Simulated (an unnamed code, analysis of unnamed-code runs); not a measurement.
**Migration in Ge3N4 (P6_3/m): H turning about N, charge +1**

Wanted: path and barrier of a jump of H in Ge3N4 (P6_3/m) at charge +1. The case: H turning about N, in a cell of 56 host atoms with 1 H put in.

Method: plane-wave PAW DFT, PBEsol; relaxation of all atoms of a defect supercell at fixed charge in a uniform background, in the unnamed code.

### Step 1. The starting structure

The cell holds 57 atoms: 24 Ge, 32 N and 1 H. Cell: a = 8.056 Å, b = 8.056 Å, c = 12.339 Å, α = 90.0°, β = 90.0°, γ = 120.0°. It derives from Ge3N4 (space group P6_3/m). Nearest the centre at fractional (0.269, 0.666, 0.562): N36 at 0.52 Å, H57 at 0.89 Å, Ge34 at 1.37 Å, Ge31 at 1.98 Å, Ge30 at 2.26 Å, N40 at 2.60 Å, N26 at 2.60 Å, N41 at 2.68 Å. The cell carries charge +1.

Coordinates:

```xyz
57
Lattice="8.0563 0.0000 0.0000 -4.0281 6.9770 0.0000 0.0000 0.0000 12.3387" Properties=species:S:1:pos:R:3 pbc="T T T"
Ge    5.7361    1.6549    2.3135
Ge    1.4349    5.7951    0.7712
Ge    0.2731    2.8368    0.7712
Ge    3.7550    4.1402    2.3135
Ge    2.5933    1.1819    2.3135
Ge   -1.7080    5.3221    0.7712
N     4.0281    2.3257    2.3135
N     0.0000    4.6513    0.7712
N     1.4703    6.7973    2.3135
N     2.9048    4.6719    0.7712
N     6.6217    2.1253    0.7712
N    -2.5936    4.8516    2.3135
N     2.5579    0.1797    0.7712
N     1.1233    2.3050    2.3135
Ge    5.7361    1.6549    5.3982
Ge    1.4349    5.7951    3.8559
Ge    0.2731    2.8368    3.8559
Ge    3.7550    4.1402    5.3982
Ge    2.5933    1.1819    5.3982
Ge   -1.7080    5.3221    3.8559
N     4.0281    2.3257    5.3982
N     0.0000    4.6513    3.8559
N     1.4703    6.7973    5.3982
N     2.9048    4.6719    3.8559
N     6.6217    2.1253    3.8559
N    -2.5936    4.8516    5.3982
N     2.5579    0.1797    3.8559
N     1.1233    2.3050    5.3982
Ge    5.7361    1.6549    8.4829
Ge    1.4349    5.7951    6.9405
Ge    0.2731    2.8368    6.9405
Ge    3.7550    4.1402    8.4829
Ge    2.5933    1.1819    8.4829
Ge   -1.7080    5.3221    6.9405
N     4.0281    2.3257    8.4829
N     0.0000    4.6513    6.9405
N     1.4703    6.7973    8.4829
N     2.9048    4.6719    6.9405
N     6.6217    2.1253    6.9405
N    -2.5936    4.8516    8.4829
N     2.5579    0.1797    6.9405
N     1.1233    2.3050    8.4829
Ge    5.7361    1.6549   11.5676
Ge    1.4349    5.7951   10.0252
Ge    0.2731    2.8368   10.0252
Ge    3.7550    4.1402   11.5676
Ge    2.5933    1.1819   11.5676
Ge   -1.7080    5.3221   10.0252
N     4.0281    2.3257   11.5676
N     0.0000    4.6513   10.0252
N     1.4703    6.7973   11.5676
N     2.9048    4.6719   10.0252
N     6.6217    2.1253   10.0252
N    -2.5936    4.8516   11.5676
N     2.5579    0.1797   10.0252
N     1.1233    2.3050   11.5676
H    -0.5217    5.5402    6.9405
```

The cell's shortest repeat is 8.1 Å.

### Step 2. Relaxation of the start point, charge +1

The ends come first: from an unrelaxed start the top is counted from too high an energy, and the barrier comes out too low. Small random displacements break the symmetry of the ideal sites, so that the defect can distort if it gains by it. The charge of +1 is set by the electron count, and a uniform background keeps the cell neutral.

qp1.start/input.yaml reads:

```yaml
crystal:
  lattice:
    - [8.05628999, -3.0e-08, 0.0]
    - [-4.02814497, 6.97695181, 0.0]
    - [0.0, 0.0, 12.33873077]
  atoms:
    - { symbol: Ge, position: [0.83060314, 0.23719522, 0.1875] }
    - { symbol: Ge, position: [0.59340793, 0.83060314, 0.0625] }
    - { symbol: Ge, position: [0.23719522, 0.40659207, 0.0625] }
    - { symbol: Ge, position: [0.76280478, 0.59340793, 0.1875] }
    - { symbol: Ge, position: [0.40659207, 0.16939686, 0.1875] }
    - { symbol: Ge, position: [0.16939686, 0.76280478, 0.0625] }
    - { symbol: "N", position: [0.66666667, 0.33333333, 0.1875] }
    - { symbol: "N", position: [0.33333333, 0.66666667, 0.0625] }
    - { symbol: "N", position: [0.66962347, 0.97424692, 0.1875] }
    - { symbol: "N", position: [0.69537655, 0.66962347, 0.0625] }
    - { symbol: "N", position: [0.97424692, 0.30462345, 0.0625] }
    - { symbol: "N", position: [0.02575308, 0.69537655, 0.1875] }
    - { symbol: "N", position: [0.33037653, 0.02575308, 0.0625] }
    - { symbol: "N", position: [0.30462345, 0.33037653, 0.1875] }
    - { symbol: Ge, position: [0.83060314, 0.23719522, 0.4375] }
    - { symbol: Ge, position: [0.59340793, 0.83060314, 0.3125] }
    - { symbol: Ge, position: [0.23719522, 0.40659207, 0.3125] }
    - { symbol: Ge, position: [0.76280478, 0.59340793, 0.4375] }
    - { symbol: Ge, position: [0.40659207, 0.16939686, 0.4375] }
    - { symbol: Ge, position: [0.16939686, 0.76280478, 0.3125] }
    - { symbol: "N", position: [0.66666667, 0.33333333, 0.4375] }
    - { symbol: "N", position: [0.33333333, 0.66666667, 0.3125] }
    - { symbol: "N", position: [0.66962347, 0.97424692, 0.4375] }
    - { symbol: "N", position: [0.69537655, 0.66962347, 0.3125] }
    - { symbol: "N", position: [0.97424692, 0.30462345, 0.3125] }
    - { symbol: "N", position: [0.02575308, 0.69537655, 0.4375] }
    - { symbol: "N", position: [0.33037653, 0.02575308, 0.3125] }
    - { symbol: "N", position: [0.30462345, 0.33037653, 0.4375] }
    - { symbol: Ge, position: [0.83060314, 0.23719522, 0.6875] }
    - { symbol: Ge, position: [0.59340793, 0.83060314, 0.5625] }
    - { symbol: Ge, position: [0.23719522, 0.40659207, 0.5625] }
    - { symbol: Ge, position: [0.76280478, 0.59340793, 0.6875] }
    - { symbol: Ge, position: [0.40659207, 0.16939686, 0.6875] }
    - { symbol: Ge, position: [0.16939686, 0.76280478, 0.5625] }
    - { symbol: "N", position: [0.66666667, 0.33333333, 0.6875] }
    - { symbol: "N", position: [0.33333333, 0.66666667, 0.5625] }
    - { symbol: "N", position: [0.66962347, 0.97424692, 0.6875] }
    - { symbol: "N", position: [0.69537655, 0.66962347, 0.5625] }
    - { symbol: "N", position: [0.97424692, 0.30462345, 0.5625] }
    - { symbol: "N", position: [0.02575308, 0.69537655, 0.6875] }
    - { symbol: "N", position: [0.33037653, 0.02575308, 0.5625] }
    - { symbol: "N", position: [0.30462345, 0.33037653, 0.6875] }
    - { symbol: Ge, position: [0.83060314, 0.23719522, 0.9375] }
    - { symbol: Ge, position: [0.59340793, 0.83060314, 0.8125] }
    - { symbol: Ge, position: [0.23719522, 0.40659207, 0.8125] }
    - { symbol: Ge, position: [0.76280478, 0.59340793, 0.9375] }
    - { symbol: Ge, position: [0.40659207, 0.16939686, 0.9375] }
    - { symbol: Ge, position: [0.16939686, 0.76280478, 0.8125] }
    - { symbol: "N", position: [0.66666667, 0.33333333, 0.9375] }
    - { symbol: "N", position: [0.33333333, 0.66666667, 0.8125] }
    - { symbol: "N", position: [0.66962347, 0.97424692, 0.9375] }
    - { symbol: "N", position: [0.69537655, 0.66962347, 0.8125] }
    - { symbol: "N", position: [0.97424692, 0.30462345, 0.8125] }
    - { symbol: "N", position: [0.02575308, 0.69537655, 0.9375] }
    - { symbol: "N", position: [0.33037653, 0.02575308, 0.8125] }
    - { symbol: "N", position: [0.30462345, 0.33037653, 0.9375] }
    - { symbol: H, position: [0.332286, 0.794075, 0.5625] }
total_charge: 1
basis:
  ecutwfc: 420
  xc_grid: 2
hamiltonian:
  xc: pbesol
kpoints:
  mp_grid: { grid: [1, 1, 1], shift: [0.25, 0.25, 0.25] }
scf:
  occupations: { method: fixed }
  max_iter: 100
output:
  forces: true
relax:
  f_tol: 0.02
  max_steps: 70
  random_displacement: { amplitude: 0.03, seed: 2387 }
```

Launch:

```console
dft run input.yaml --threads 4 --pin off --max-ram 14131MiB --backend cpu --events-out ev --progress --plain --runs-dir out
```

Numbers of over 12 decimals in the logs are rounded to 6 here.

What it wrote:

```text
[... repeated set-up lines and file paths are left out, and long positions are rounded to six places ...]
The last accepted step is kept in <dir> (removed where the run ends without a failure and the disk answers)
Engine: dft, x86_64-unknown-linux-gnu
Pseudopotentials: kind: paw
Pseudopotential: Ge, paw, valence charge 14, recommended cutoff 420 eV (normal), Ge.paw
Pseudopotential: N, paw, valence charge 5, recommended cutoff 420 eV (normal), N.paw
Pseudopotential: H, paw, valence charge 1, recommended cutoff 420 eV (normal), H.paw
Functional definition: PBEsol
  exchange = pbesol_x
  correlation = pbesol_c
Crystal: 57 atoms, lattice volume = 693.540 Å³
Basis set: ecut = 420 eV, 13655 PW (Γ), exchange–correlation on 108×108×180 points (8 copies of the dense FFT grid, shifted against one another)
Bands: 305, of which v1, the nominal top of the filled ones, is band 248 counted from 1 (247 counted from 0)
Symmetry: 1 space group operations
k-points: 1
Non-local potential: Ge, projectors of the file, l = 0: 2, l = 1: 2, l = 2: 3, l = 3: 1
Non-local potential: N, projectors of the file, l = 0: 2, l = 1: 2, l = 2: 1
Non-local potential: H, projectors of the file, l = 0: 2, l = 1: 1
PAW form: soft (Blöchl's): semilocal exchange-correlation on the pseudo side does not see the compensation charge
PAW frozen core: Ge, regenerated for the run's functional, and the local potential with it (the file was generated under x = pbe(κ = 0.804, μ = 0.219515), c = pbe(β = 0.066725))
PAW frozen core: N, regenerated for the run's functional, and the local potential with it (the file was generated under x = pbe(κ = 0.804, μ = 0.219515), c = pbe(β = 0.066725))
PAW one-centre angular grid: Ge, 590 points (default); XC on 64 Gauss nodes
PAW one-centre angular grid: N, 110 points (default); XC on 64 Gauss nodes
PAW one-centre angular grid: H, 110 points (default); XC on 64 Gauss nodes
Initial density: superposition of atomic densities (neutral atoms scaled as one to the charged cell's electrons: chi_scale 0, normalization atom), corrected by the library's trained network
Initial wavefunctions: pseudopotential atomic-orbital guess
Functional: x = pbesol(κ = 0.804, μ = 0.123457), c = pbesol(β = 0.046)
SCF iter   1: F=—  HF=-114223.428447 eV  |F-HF|=—  |Δ(HF+E_count)|=         —  Δρ=1.33e-2  dr2=1.53e0  ethr=1.77e-3  ⟨swp⟩=5.0  Hψ=927  notcnv=0  defer=53
preconditioner: auto → Resta (q_TF=auto, 2.580 Å⁻¹)  ε∞=3.1  [insulator: Δε(μ)=2.935 eV  Ē_g=21.515 eV  n_scr=196 (ndim 8)  ℏωp=31.4 eV  f_vac=0.077  ε∞_Penn≈3.1]
SCF iter   2: F=—  HF=-114222.981710 eV  |F-HF|=—  |Δ(HF+E_count)|=   4.47e-1  Δρ=4.21e-3  dr2=1.04e-1  ethr=3.09e-4  ⟨swp⟩=3.0  Hψ=463  notcnv=0  defer=55
SCF iter   3: F=—  HF=-114222.943414 eV  |F-HF|=—  |Δ(HF+E_count)|=   3.83e-2  Δρ=1.91e-3  dr2=2.23e-2  ethr=2.10e-5  ⟨swp⟩=3.0  Hψ=504  notcnv=0  defer=55
SCF iter   4: F=—  HF=-114222.936451 eV  |F-HF|=—  |Δ(HF+E_count)|=   6.96e-3  Δρ=4.81e-4  dr2=1.51e-3  ethr=4.49e-6  ⟨swp⟩=3.0  Hψ=504  notcnv=0  defer=55
SCF iter   5: F=—  HF=-114222.936521 eV  |F-HF|=—  |Δ(HF+E_count)|=   7.01e-5  Δρ=1.94e-4  dr2=3.12e-4  ethr=3.04e-7  ⟨swp⟩=2.0  Hψ=553  notcnv=0  defer=55
SCF iter   6: F=—  HF=-114222.936542 eV  |F-HF|=—  |Δ(HF+E_count)|=   2.11e-5  Δρ=6.66e-5  dr2=4.53e-5  ethr=6.30e-8  ⟨swp⟩=2.0  Hψ=500  notcnv=0  defer=55
SCF iter   7: F=-114222.936567 eV  HF=-114222.936560 eV  |F-HF|=7.24e-6  |Δ(HF+E_count)|=   1.77e-5  Δρ=2.70e-5  dr2=7.70e-6  ethr=2.02e-9  ⟨swp⟩=4.0  Hψ=933  notcnv=0
SCF 1 converged in 7 iterations: F = -114222.936567 eV  dr2 = 7.70e-6
  greatest PAW one-centre occupation: 0.999 electrons in one spin orbital (limit 2), on the Ge atom at site 33 (counted from 0), in its partial waves of l = 2
relax step   1: F+E_penalty+E_count = -114222.93656693 eV  Δ(F+E_penalty+E_count) = +0.000e0 eV  max|allowed force component| = 1.886e1 eV/Å  Δτ_max = 0.0000 Å  (7 SCF iters, dr2 threshold 1.00e-5 eV, accepted)
[... the SCF cycles and remarks between the steps are left out from here to the last step ...]
relax step   2: F+E_penalty+E_count = -114225.95093235 eV  Δ(F+E_penalty+E_count) = -3.014e0 eV  max|allowed force component| = 8.529e0 eV/Å  Δτ_max = 0.1160 Å  (5 SCF iters, dr2 threshold 1.00e-4 eV, accepted)
relax step   3: F+E_penalty+E_count = -114227.29073145 eV  Δ(F+E_penalty+E_count) = -1.340e0 eV  max|allowed force component| = 2.199e0 eV/Å  Δτ_max = 0.1633 Å  (5 SCF iters, dr2 threshold 1.00e-4 eV, accepted)
relax step   4: F+E_penalty+E_count = -114227.65241340 eV  Δ(F+E_penalty+E_count) = -3.617e-1 eV  max|allowed force component| = 1.275e0 eV/Å  Δτ_max = 0.2000 Å  (5 SCF iters, dr2 threshold 1.00e-4 eV, accepted)
relax step   5: F+E_penalty+E_count = -114227.97518809 eV  Δ(F+E_penalty+E_count) = -3.228e-1 eV  max|allowed force component| = 1.613e0 eV/Å  Δτ_max = 0.1965 Å  (5 SCF iters, dr2 threshold 1.00e-4 eV, accepted)
relax step   6: F+E_penalty+E_count = -114228.28994651 eV  Δ(F+E_penalty+E_count) = -3.148e-1 eV  max|allowed force component| = 2.353e0 eV/Å  Δτ_max = 0.1953 Å  (5 SCF iters, dr2 threshold 1.00e-4 eV, accepted)
relax step   7: F+E_penalty+E_count = -114228.67943896 eV  Δ(F+E_penalty+E_count) = -3.895e-1 eV  max|allowed force component| = 2.471e0 eV/Å  Δτ_max = 0.1906 Å  (5 SCF iters, dr2 threshold 1.00e-4 eV, accepted)
relax step   8: F+E_penalty+E_count = -114229.10621938 eV  Δ(F+E_penalty+E_count) = -4.268e-1 eV  max|allowed force component| = 2.135e0 eV/Å  Δτ_max = 0.1903 Å  (5 SCF iters, dr2 threshold 1.00e-4 eV, accepted)
relax step   9: F+E_penalty+E_count = -114229.48575630 eV  Δ(F+E_penalty+E_count) = -3.795e-1 eV  max|allowed force component| = 1.607e0 eV/Å  Δτ_max = 0.1928 Å  (5 SCF iters, dr2 threshold 1.00e-4 eV, accepted)
relax step  10: F+E_penalty+E_count = -114229.79664650 eV  Δ(F+E_penalty+E_count) = -3.109e-1 eV  max|allowed force component| = 1.273e0 eV/Å  Δτ_max = 0.2000 Å  (5 SCF iters, dr2 threshold 1.00e-4 eV, accepted)
relax step  11: F+E_penalty+E_count = -114230.01268329 eV  Δ(F+E_penalty+E_count) = -2.160e-1 eV  max|allowed force component| = 5.983e-1 eV/Å  Δτ_max = 0.1949 Å  (5 SCF iters, dr2 threshold 1.00e-4 eV, accepted)
relax step  12: F+E_penalty+E_count = -114230.09962696 eV  Δ(F+E_penalty+E_count) = -8.694e-2 eV  max|allowed force component| = 1.833e-1 eV/Å  Δτ_max = 0.1875 Å  (5 SCF iters, dr2 threshold 7.90e-5 eV, accepted)
relax step  13: F+E_penalty+E_count = -114230.08831401 eV  Δ(F+E_penalty+E_count) = +1.131e-2 eV  max|allowed force component| = 3.354e-1 eV/Å  Δτ_max = 0.0379 Å  (6 SCF iters, dr2 threshold 3.16e-6 eV, rejected (line search))
relax step  14: F+E_penalty+E_count = -114230.10647248 eV  Δ(F+E_penalty+E_count) = -6.846e-3 eV  max|allowed force component| = 7.104e-2 eV/Å  Δτ_max = 0.0143 Å  (7 SCF iters, accepted)
relax step  15: F+E_penalty+E_count = -114230.10643039 eV  Δ(F+E_penalty+E_count) = +4.209e-5 eV  max|allowed force component| = 1.002e-1 eV/Å  Δτ_max = 0.0047 Å  (4 SCF iters, dr2 threshold 4.74e-7 eV, rejected (line search))
relax step  16: F+E_penalty+E_count = -114230.10661215 eV  Δ(F+E_penalty+E_count) = -1.397e-4 eV  max|allowed force component| = 3.232e-2 eV/Å  Δτ_max = 0.0023 Å  (5 SCF iters, accepted)
SCF iter   1: F=—  HF=-114230.106471 eV  |F-HF|=—  |Δ(HF+E_count)|=         —  Δρ=6.92e-5  dr2=1.76e-5  ethr=5.83e-8  ⟨swp⟩=2.0  Hψ=467  notcnv=0  defer=48
SCF iter   2: F=—  HF=-114230.106642 eV  |F-HF|=—  |Δ(HF+E_count)|=   1.71e-4  Δρ=3.35e-5  dr2=3.80e-6  ethr=3.54e-9  ⟨swp⟩=2.0  Hψ=458  notcnv=0  defer=48
SCF iter   3: F=—  HF=-114230.106641 eV  |F-HF|=—  |Δ(HF+E_count)|=   8.20e-7  Δρ=1.16e-5  dr2=6.92e-7  ethr=7.66e-10  ⟨swp⟩=2.0  Hψ=501  notcnv=0  defer=48
SCF iter   4: F=-114230.106641 eV  HF=-114230.106641 eV  |F-HF|=4.45e-9  |Δ(HF+E_count)|=   1.37e-7  Δρ=2.19e-6  dr2=3.19e-8  ethr=2.02e-11  ⟨swp⟩=3.0  Hψ=1008  notcnv=0
SCF 17 converged in 4 iterations: F = -114230.106641 eV  dr2 = 3.19e-8
relax step  17: F+E_penalty+E_count = -114230.10664088 eV  Δ(F+E_penalty+E_count) = -2.873e-5 eV  max|allowed force component| = 1.972e-3 eV/Å  Δτ_max = 0.0012 Å  (4 SCF iters, accepted)
SCF converged after 4 iterations
Free energy (F): -114230.106641 eV
Harris-Foulkes:  -114230.106641 eV  (|F-HF|=4.45e-9)
Internal energy: -114230.106641 eV  (E = F + TS)
E sigma→0 (E₀):  -114230.106641 eV
Fermi energy:    8.626602 eV
--- Per-component energies (eV) ---
  E_band       = -3280.716779
  E_kinetic    = 6892.290314
  E_local      = -66981.285505  (includes V_loc(G=0)·N_el)
  E_nonlocal   = 11676.914266
  E_hartree    = 28718.903148
  E_xc         = -3690.450553
  E_vxc        = -3973.534478  (∫ρ·V_xc dr)
  E_paw        = -51541.636234  (= ΣΔE_a)
  E_vpaw       = -8332.917181  (= ΣTr[D̂ρ^β])
  E_aug_tail   = 0.008131  (compensation charges beyond the density's cutoff)
  E_ewald      = -39327.779839
  E_core_change = 22.929632  (= ΣΔE_core)
  E_smearing   = -0.000000  (= −TS)
  E_closure    = -0.000000  (closes the sum)
  E_deformation_potential = 16.189794  (in the stress; not in F)
  Σ components = -114230.106641   (vs F -114230.106641, Δ=0.00e0)
--- Forces (eV/Å), atoms counted from 1 ---
  atom   1  Ge     0.00055617    -0.00025919     0.00068726
  atom   2  Ge    -0.00028601    -0.00001820    -0.00010813
  [... 23 atoms left out ...]
  atom  26  N     -0.00041872     0.00036292     0.00020165
  [... 3 atoms left out ...]
  atom  30  Ge     0.00003514    -0.00153225     0.00044560
  atom  31  Ge    -0.00080739     0.00092228    -0.00033972
  [... 2 atoms left out ...]
  atom  34  Ge     0.00011403    -0.00178145    -0.00023347
  [... 1 atom left out ...]
  atom  36  N     -0.00042111     0.00144445     0.00116762
  [... 2 atoms left out ...]
  atom  39  N      0.00065899     0.00022836     0.00015673
  atom  40  N      0.00022156     0.00020463     0.00015241
  atom  41  N      0.00029469     0.00094458     0.00077009
  [... 8 atoms left out ...]
  atom  50  N      0.00037416     0.00017679    -0.00058644
  [... 6 atoms left out ...]
  atom  57  H     -0.00004371     0.00054420    -0.00052916
  max |Σ_I F_I| component: 7.92e-5 eV/Å
--- Relaxed structure (17 steps of the walk, 15 accepted, 0 SCFs on fresh bases) ---
  F+E_penalty+E_count = -114230.10664088 eV   max|allowed force component| = 1.972e-3 eV/Å
  atoms:
    - { symbol: Ge, position: [0.830399, 0.239718, 0.185392] }
    - { symbol: Ge, position: [0.592604, 0.832289, 0.060890] }
    [... 23 atoms left out ...]
    - { symbol: N, position: [0.023889, 0.693418, 0.434882] }
    [... 3 atoms left out ...]
    - { symbol: Ge, position: [0.604784, 0.839999, 0.559598] }
    - { symbol: Ge, position: [0.231425, 0.394824, 0.559773] }
    [... 2 atoms left out ...]
    - { symbol: Ge, position: [0.160444, 0.768810, 0.559751] }
    [... 1 atom left out ...]
    - { symbol: N, position: [0.332065, 0.667336, 0.576631] }
    [... 2 atoms left out ...]
    - { symbol: N, position: [0.973075, 0.304557, 0.560483] }
    - { symbol: N, position: [0.023408, 0.696299, 0.685889] }
    - { symbol: N, position: [0.330513, 0.028478, 0.560254] }
    [... 8 atoms left out ...]
    - { symbol: N, position: [0.331910, 0.667267, 0.800164] }
    [... 6 atoms left out ...]
    - { symbol: H, position: [0.332264, 0.667429, 0.664891] }
```

Run time: 76 s. Hardware: 4 threads of Intel Xeon Platinum 8375C at 2.90GHz (Ice Lake), shared host; peak memory 1.4 GiB.

Relaxation path:

| step | energy less that of the first step (eV) | largest force component (eV/Å) |
| --- | --- | --- |
| 1 | 0.0000 | 18.8642 |
| 2 | -3.0144 | 8.5286 |
| 3 | -4.3542 | 2.1992 |
| 4 | -4.7158 | 1.2746 |
| 5 | -5.0386 | 1.6132 |
| 6 | -5.3534 | 2.3529 |
| 7 | -5.7429 | 2.4707 |
| 8 | -6.1697 | 2.1351 |
| 9 | -6.5492 | 1.6066 |
| 10 | -6.8601 | 1.2731 |
| 11 | -7.0761 | 0.5983 |
| 12 | -7.1631 | 0.1833 |
| 13 | -7.1517 | 0.3354 |
| 14 | -7.1699 | 0.0710 |
| 15 | -7.1699 | 0.1002 |
| 16 | -7.1700 | 0.0323 |
| 17 | -7.1701 | 0.0020 |

Relaxation steps 13, 15 were tried and not accepted.

The atoms that moved most (Å, from the sites as typed, ahead of the random displacement, the mean shift of all atoms taken out):

| atom | dx | dy | dz | length |
| --- | --- | --- | --- | --- |
| H57 | 0.512 | -0.880 | 1.261 | 1.621 |
| N36 | -0.011 | 0.008 | 0.172 | 0.173 |
| N50 | -0.012 | 0.007 | -0.154 | 0.155 |
| Ge34 | -0.094 | 0.045 | -0.036 | 0.110 |
| Ge30 | 0.056 | 0.069 | -0.038 | 0.096 |
| Ge31 | 0.003 | -0.079 | -0.036 | 0.087 |
| N22 | -0.010 | 0.010 | 0.084 | 0.086 |
| N23 | -0.044 | 0.022 | -0.037 | 0.061 |

Neighbours of H57 at the end:

| atom | distance (Å) |
| --- | --- |
| N36 | 1.089 |
| N50 | 1.669 |
| Ge31 | 2.320 |
| Ge30 | 2.321 |
| Ge34 | 2.323 |
| Ge45 | 2.596 |
| Ge44 | 2.596 |
| Ge48 | 2.599 |
| N37 | 2.614 |
| N42 | 2.623 |
| N40 | 2.625 |

This step gave:

| Quantity | Value |
| --- | --- |
| free energy | -114230.1066 eV |
| r.m.s. move of the farther half of the atoms | 0.01571 Å |
| largest move from the ideal geometry of this structure, a common shift of the far atoms taken out | 1.652 Å |

The relaxation gained 7.170 eV and ended with a largest force component of 0.0020 eV/Å.

(Continued in part 2 of 2.)

[Logs are printed without paths, hosts, clocks, repeated set-up lines and the standing remarks that a program may print on its own settings, such as how far it seeks lower states.]

[Hosts, paths, dates, database ids (printed as entryN), source tags and the programs' standing remarks are cut or masked in the printed files.]
